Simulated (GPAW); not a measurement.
Records of electronic-structure calculations.

```cif
data_ypo4
_symmetry_space_group_name_H-M 'I4_1/amd:1'
_symmetry_Int_Tables_number 141
_cell_length_a 6.8947
_cell_length_b 6.8947
_cell_length_c 6.0276
_cell_angle_alpha 90.000
_cell_angle_beta 90.000
_cell_angle_gamma 90.000
_cell_volume 286.53
loop_
_atom_site_label
_atom_site_type_symbol
_atom_site_symmetry_multiplicity
_atom_site_Wyckoff_symbol
_atom_site_fract_x
_atom_site_fract_y
_atom_site_fract_z
_atom_site_occupancy
Y1 Y 4 a 0.00000 0.50000 0.25000 1
P1 P 4 b 0.00000 0.00000 0.50000 1
O1 O 16 h 0.50000 0.32530 0.84080 1
_calc_subject 'Quasiparticle gap of YPO4 (I4_1/amd) in GPAW'
_calc_method 'DFT, LDA, plane waves, PAW (and 1 further level or step)'
_calc_program 'GPAW 26.7.0'
_calc_settings_of_one_run 'cutoff 600 eV, GPAW PAW setups 1.2.1 data release, 4×4×4 k-mesh, nbands 492'
_calc_cost '4 runs, 16 min in all on 4 MPI ranks of Intel Xeon Platinum 8488C (Sapphire Rapids), shared host (the runs of this entry)'
_calc_notes 'The database entry behind the starting cell differs from later determinations by our own check (impure mineral, about 0.2 % long). The cell and positions come from the Crystallography Open Database and are kept as given unless a step says otherwise. Limits: no spin-orbit coupling. Only 2 of the mesh’s irreducible points were corrected, so a valley elsewhere could overtake. Bands and cutoff are finite, so the gap is not at the basis limit. The miss can reach some tenths of an eV and take either sign; the mesh is an error of its own.'
_calc_lda_gap '5.78 eV, indirect'
_calc_g0w0_gap_on_the_mesh '8.44 eV'
_calc_g0w0_gap_over_the_zone_rigid_shift '8.40 eV'
_calc_gw_settings '4×4×4 mesh, 224 bands, screening to 78 eV, Godby-Needs plasmon pole'
_calc_known_limits 'not at the basis limit; no spin-orbit coupling'
```

[Paths, hosts, dates, memory and timing lines, banners, echoed tables and standing remarks are left out of the program output.]

[Logs are printed without paths, hosts, clocks, repeated set-up lines and the standing remarks that a program may print on its own settings, such as how far it seeks lower states.]

[Runs of the session that timed out or met a known fault of the program may be left out.]

[Hosts, paths, dates, database ids (printed as entryN), source tags and the programs' standing remarks are cut or masked in the printed files.]
